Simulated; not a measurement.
# The substitutional impurity K_Li in LiF (Fm-3m) at charge +1, part 2 of 2

Wanted: the geometry of K_Li at charge +1 in LiF (Fm-3m), and the states that it brings. We take a cell of 54 host atoms with 1 Li taken out and 1 K put in.

Plane-wave PAW DFT, PBEsol; relaxation and single points of a defect supercell at fixed charge in a uniform background.

So far: The starting structure; Relaxing the atoms, PBEsol.

## 3. Single point on the relaxed structure

Level of this step: plane-wave PAW DFT, PBEsol; single point of a charged defect supercell on the structure relaxed with PBEsol; PAW set soft_1.

Defect states can disperse in a cell of this size, so the energy is taken again at a 2×2×2 shifted mesh, on the relaxed structure. This run also reports how far each state near the gap is spread, and the spin density at the nuclei.

The sampling is now a 2×2×2 shifted mesh.

File qp1_M1.point/input.yaml:

```yaml
crystal:
  checkpoint: "../qp1_M1.relax_smeared.run"
  host: checkpoint
total_charge: 1
basis:
  ecutwfc: 420
  xc_grid: 2
hamiltonian:
  xc: pbesol
  pseudopotentials: { kind: paw, paw: { folder: soft_1 }, xc_functional: pbe }
kpoints:
  mp_grid: { grid: [2, 2, 2], shift: [0.5, 0.5, 0.5] }
magnetization:
  spin_polarized: true
  initial_magnetization: 1
  spin_locking: { lock_magnetization: hard }
scf:
  occupations: { method: fermi_dirac, width: 0.01 }
  max_iter: 60
output:
  forces: true
  eigenvalues: true
  charged_corrections:
    epsilon: 2.09
    static_epsilon: 9.46
    defect_position: [0.666667, 0.666667, 0.333333]
  eigenstates: { localisation: true }
  populations: true
  efg: {}
checkpoint:
  read: "../qp1_M1.relax_smeared.run"
  write: "../qp1_M1.point.run"
  compress: false
  write_wavefunctions: false
  write_every: 100000
```

The run is started by

```bash
dft run input.yaml --threads 4 --pin off --max-ram 7536MiB --backend cpu --events-out ev --progress --plain --runs-dir out
```

Numbers of over 12 decimals in the logs are rounded to 6 here.

Log:

```text
[...]
crystal.checkpoint: the structure is that of <dir>, a `relax` run, at its step 6: its result, under pbesol at a charge of 1 e; 54 atoms read, 0 with a starting moment; crystal.structure_sha256 for this input is
[...]
Crystal: 54 atoms, lattice volume = 434.138 Å³
Basis set: ecut = 420 eV, 8441 PW (Γ), exchange–correlation on 120×120×120 points (8 copies of the dense FFT grid, shifted against one another)
Bands: 192, of which v1, the nominal top of the filled ones, is band 138 counted from 1 (137 counted from 0)
Symmetry: 1 space group operations
[...]
k-points: 4 of 8 (time reversal used)
[...]
Stability of the state it starts from, as read at its close in the collinear treatment: not read negative (Ritz values of 1 − χ₀K, real part plus size of imaginary part, from 0.91 to 1.3, by its mixing steps under no symmetry); [...]
Starting moments: Σ|m| = 1 μB on 54 of 54 sites; this step starts from the density that it was given
[...]
iter 1 solved again at ethr=3.94e-6 eV; its pass at ethr=3.10e-3 eV (dr2=1.08e-2 eV) is discarded
SCF iter   1: F=—  HF=-28488.646548 eV  |F-HF|=—  |Δ(HF+E_count)|=         —  Δρ=1.63e-3 (↑3.99e-4 ↓1.63e-3)  dr2=1.11e-2  dr2_m=2.82e-3  M=1.000 μB ∫|m|=1.064 μB  β_m=0.30  ethr=3.94e-6  ⟨swp⟩=15.2  Hψ=12231  notcnv=0
[...]
spin=Collinear: Resta preconditioning applied to the charge; magnetization (m = ρ↑ − ρ↓) channel mixes plain (no charge-response kernel on spin).
SCF iter   2: F=—  HF=-28488.644869 eV  |F-HF|=—  |Δ(HF+E_count)|=   1.68e-3  Δρ=6.01e-4 (↑3.47e-4 ↓6.01e-4)  dr2=1.20e-3  dr2_m=5.30e-4  M=1.000 μB ∫|m|=1.062 μB  β_m=0.35  ethr=3.94e-6  ⟨swp⟩=1.9  Hψ=1852  notcnv=0  defer=217
[...]
SCF iter  14: F=-28488.645263 eV  HF=-28488.645263 eV  |F-HF|=3.31e-10  |Δ(HF+E_count)|=  1.31e-10  Δρ=2.94e-7 (↑2.31e-7 ↓2.94e-7)  dr2=5.15e-10  dr2_m=7.34e-11  M=1.000 μB ∫|m|=1.062 μB  ethr=6.36e-12  ⟨swp⟩=2.0  Hψ=2670  notcnv=0
SCF 1 converged in 14 iterations: F = -28488.645263 eV  dr2 = 5.15e-10
[...]
SCF converged after 14 iterations
[...]
Magnetization: 1.0000 μB (138.0000 up, 137.0000 down)
Absolute magnetization: 1.0611 μB (∫|ρ↑−ρ↓|, with the PAW one-centre terms)
[...]
Per-site moments (μB) at R_I (Å): [(0.000219327, 0.746296), (0.044518, 0.805351), (-0.000117564, 0.823022), [... 51 left out ...]
Free energy (F): -28488.645263 eV
[...]
Internal energy: -28488.636977 eV  (E = F + TS)
E sigma→0 (E₀):  -28488.641120 eV
Entropy (-TS):   -0.008286 eV (-0.153 meV/atom)
Fermi energy:    1.414629 (↑ 6.047714, ↓ 1.414625) eV
[...]
--- Forces (eV/Å), atoms counted from 1 ---
  atom   1  Li    -0.01648393    -0.01725235     0.01860473
  atom   2  F     -0.00239480    -0.00732024    -0.01559432
  [... 18 atoms left out ...]
  atom  21  Li     0.01190249    -0.01419910    -0.00376432
  [... 6 atoms left out ...]
  atom  28  F     -0.01686228    -0.01274727     0.03172146
  [... 3 atoms left out ...]
  atom  32  F     -0.01315242     0.03079488    -0.01701147
  [... 1 atom left out ...]
  atom  34  F     -0.02824177     0.01576299     0.01103833
  atom  35  Li     0.01765932    -0.00343313    -0.01521916
  [... 1 atom left out ...]
  atom  37  Li    -0.00293571    -0.01310848     0.01099736
  [... 6 atoms left out ...]
  atom  44  F      0.02874908    -0.01184738    -0.02011763
  [... 1 atom left out ...]
  atom  46  F      0.01768358    -0.02724600     0.00860293
  [... 3 atoms left out ...]
  atom  50  F      0.01669108     0.01931894    -0.04293516
  atom  51  K      0.00147055     0.00281871    -0.00069126
  [... 3 atoms left out ...]
  max |Σ_I F_I| component: 6.57e-7 eV/Å
--- PAW observables at the nuclei: V_zz in 10²¹ V/m², potentials from the cell's mean, atoms counted from 1 ---
  [... 40 lines on atoms farther from the defect left out ...]
  atom  21  Li V_zz =    +0.087740   η = 0.6357   by run symmetry: allowed
            electrostatic potential = -167.069203 V   contact ρ = 92.998377 e/Å³   contact ρ_s (e/Å³): all electrons -0.002479, valence -0.002451
  [... 12 lines on atoms farther from the defect left out ...]
  atom  28  F  V_zz =    +1.164773   η = 0.8859   by run symmetry: allowed
[...]
atom  32  F  V_zz =    +1.238399   η = 0.8222   by run symmetry: allowed
[...]
atom  34  F  V_zz =    +1.058172   η = 0.9360   by run symmetry: allowed
[...]
atom  35  Li V_zz =    +0.087769   η = 0.6225   by run symmetry: allowed
[...]
atom  37  Li V_zz =    +0.087753   η = 0.6446   by run symmetry: allowed
[...]
atom  44  F  V_zz =    +1.156956   η = 0.8977   by run symmetry: allowed
[...]
atom  46  F  V_zz =    +1.116852   η = 0.8597   by run symmetry: allowed
[...]
atom  50  F  V_zz =    +1.078698   η = 0.9187   by run symmetry: allowed
[...]
atom  51  K  V_zz =    -1.117699   η = 0.0065   by run symmetry: allowed
[...]
--- Charged-cell corrections in eV (Makov–Payne, q = +1.000 e, ε = 2.090 of the electrons, 9.460 with the ions) ---
[...]
E_corr1          = +1.314032  (monopole, q²α_M/2εL)
  F Makov-Payne    = n/a  (the rows are of the electrons' constant alone; dft place-levels tells what screens the charge)
[...]
--- Band table (eV; the first three rows and the last of 8) ---
[...]
[... further k-points left out ...]
--- Löwdin populations: 54 sites ---
  site symbol       q [e]    m [muB]
     0     Li      2.2169    -0.0008
     1      F      7.6849     0.0480
  [... 18 atoms left out ...]
    20     Li      2.2127    -0.0008
  [... 6 atoms left out ...]
    27      F      7.6673     0.0790
  [... 3 atoms left out ...]
    31      F      7.6660     0.0808
  [... 1 atom left out ...]
    33      F      7.6687     0.0771
    34     Li      2.2127    -0.0008
  [... 1 atom left out ...]
    36     Li      2.2127    -0.0008
  [... 6 atoms left out ...]
    43      F      7.6674     0.0789
  [... 1 atom left out ...]
    45      F      7.6679     0.0781
  [... 3 atoms left out ...]
    49      F      7.6683     0.0776
    50      K      8.1358     0.0207
  [... 3 atoms left out ...]
  spilling = 0.005738 (of n_electrons = 275.000000)
```

Wall time 71 s (4 threads of Arm Neoverse V1, shared host); peak memory 2 GiB.

Under PBEsol at a 2×2×2 shifted mesh the largest force component on this structure is 0.04 eV/Å.

From eigenstates.tsv, first k-point; energies on the run's zero. The participation number counts the atoms that a state is spread over, of 54; bands count from 0.

| spin | band | energy (eV) | occupation | participation | largest share on | share |
| --- | --- | --- | --- | --- | --- | --- |
| down | 130 | 1.242 | 1.00 | 21.2 | F50 | 0.06 |
| down | 131 | 1.279 | 1.00 | 23.1 | F10 | 0.08 |
| down | 132 | 1.279 | 1.00 | 24.9 | F22 | 0.07 |
| down | 133 | 1.280 | 1.00 | 21.1 | F38 | 0.09 |
| down | 134 | 1.305 | 1.00 | 21.3 | F32 | 0.08 |
| down | 135 | 1.306 | 1.00 | 21.1 | F50 | 0.08 |
| down | 136 | 1.444 | 0.05 | 17.7 | F44 | 0.10 |
| down | 137 | 1.445 | 0.05 | 17.7 | F32 | 0.11 |
| down | 138 | 10.770 | 0.00 | 50.8 | K51 | 0.03 |
| down | 139 | 11.807 | 0.00 | 50.6 | F6 | 0.04 |
| down | 140 | 11.986 | 0.00 | 38.5 | K51 | 0.07 |
| up | 132 | 1.202 | 1.00 | 28.2 | F48 | 0.05 |
| up | 133 | 1.202 | 1.00 | 28.2 | F38 | 0.05 |
| up | 134 | 1.235 | 1.00 | 21.1 | F32 | 0.08 |
| up | 135 | 1.236 | 1.00 | 20.8 | F50 | 0.08 |
| up | 136 | 1.326 | 1.00 | 25.8 | F42 | 0.06 |
| up | 137 | 1.326 | 1.00 | 25.8 | F18 | 0.06 |
| up | 138 | 10.759 | 0.00 | 50.7 | K51 | 0.03 |
| up | 139 | 11.797 | 0.00 | 50.3 | F6 | 0.04 |
| up | 140 | 11.978 | 0.00 | 38.3 | K51 | 0.07 |
| up | 141 | 12.249 | 0.00 | 46.0 | K51 | 0.04 |
| up | 142 | 12.346 | 0.00 | 44.5 | K51 | 0.06 |

Löwdin populations of the atoms near the centre, and their excess over far atoms of the same element, which can also hold differences between inequivalent host sites (the log counts sites from 0):

| atom | distance from the centre (Å) | electrons | excess |
| --- | --- | --- | --- |
| K51 | 0.01 | 8.136 | - |
| F34 | 2.27 | 7.669 | -0.028 |
| F50 | 2.27 | 7.668 | -0.029 |
| F32 | 2.27 | 7.666 | -0.031 |
| F46 | 2.27 | 7.668 | -0.029 |
| F44 | 2.27 | 7.667 | -0.030 |
| F28 | 2.27 | 7.667 | -0.030 |
| Li21 | 2.91 | 2.213 | -0.004 |

The largest moments in the atoms' spheres: F32 0.07, F28 0.07, F44 0.07, F46 0.07, F50 0.07, F34 0.07 μB.

Contact couplings A = (2/3) μ0 ge μB gN μN ρs / (2S h), for each element's most abundant magnetic isotope:

| atom | isotope | distance from the centre (Å) | contact spin density (e/Å³) | A (MHz) |
| --- | --- | --- | --- | --- |
| F32 | 19F | 2.27 | 0.0167 | 10.4 |
| F28 | 19F | 2.27 | 0.0163 | 10.2 |
| F44 | 19F | 2.27 | 0.0162 | 10.1 |
| F46 | 19F | 2.27 | 0.0160 | 10.0 |
| F50 | 19F | 2.27 | 0.0159 | 9.9 |
| F34 | 19F | 2.27 | 0.0158 | 9.8 |
| F24 | 19F | 4.48 | 0.00811 | 5.1 |
| F2 | 19F | 4.48 | 0.00795 | 5.0 |
| F12 | 19F | 4.48 | 0.00779 | 4.9 |
| F42 | 19F | 4.48 | 0.00740 | 4.6 |

From the caveats of place-levels on the PBEsol run of this state at a 2×2×2 shifted mesh, each cut to its opening words:

- charge +1 (1 μB): it parts from the run at its places by a charge that spreads by about 2.4 Å along one vector (1.2 Å or more is wide), by its potential at epsilon 2.09, taken [...]
- charge +1 (1 μB): a band-filling correction moves a carrier to the host's band edge, which changes its energy by -0.070 eV
- charge +1 (1 μB): its alignment with the host at atomic sites is doubtful: the cell is too small to show whether the defect's potential has decayed: take a larger one

## 4. Results

| Quantity | Value |
| --- | --- |
| charge | +1 |
| total moment | 1.00 μB, locked in the input |
| energy gained in the first finished relaxation of this state as set up | 4.07 eV, from the randomly displaced start |
| largest displacement from the ideal sites | 0.27 Å |
| neighbours of K51 | F 2.27, F 2.27, F 2.27, F 2.27, F 2.27, F 2.27 Å |
| move of K51 off its site | 0.00 Å |
| states at the filling edge | filled in part |
| largest moment in an atom's sphere | 0.07 μB on F32; 5 others come within a tenth of that |

**Reading.** At charge +1 the cell relaxes by 4.07 eV from its start (a figure that depends in part on that start) in its first finished relaxation; after the last one (PBEsol) atoms stand up to 0.27 Å from the ideal sites. place-levels (PBEsol) holds charge +1 at 1 μB, and puts (+1/0) at 0.00 eV (with band filling) above the valence top, with a gap of 9.06 eV. The energy fell by 4.070 eV from the randomly displaced start; against the sites as typed, F32 ends farthest off, by 0.27 Å, once the mean shift is taken out. Against a neutral run at the same places, place-levels reads the difference in charge as wide (2.42 Å where it is widest against the cell, wide from 1.20 Å); the carrier so read can be that of either run. Under PBEsol at a 2×2×2 shifted mesh, some levels at the filling edge are filled in part, under a smearing of 0.01 eV. Under PBEsol at a 2×2×2 shifted mesh, the place-levels run that reads this state adds a band-filling term of -0.07 eV, which it does where it finds carriers beyond a band edge of the host. Under PBEsol the spin or a carrier reads as spread out; as far as it is, those hyperfine couplings shrink as the cell grows and aren't those of a centre alone. Fixed occupations did not converge here, and a width of 0.01 eV did. Limits: the images are only 8.5 Å apart; PBEsol makes the gap too small and tends to spread out bound carriers.

[Logs are printed without paths, hosts, clocks, repeated set-up lines and the standing remarks that a program may print on its own settings, such as how far it seeks lower states.]

[Hosts, paths, dates, database ids (printed as entryN), source tags and the programs' standing remarks are cut or masked in the printed files.]

[A defect's name tells the site on which it was built; relaxed atoms can leave that site.]

[For some hosts the program warned that the k-mesh of the response run may be too coarse for force constants and the static dielectric constant; such warnings are not shown here.]
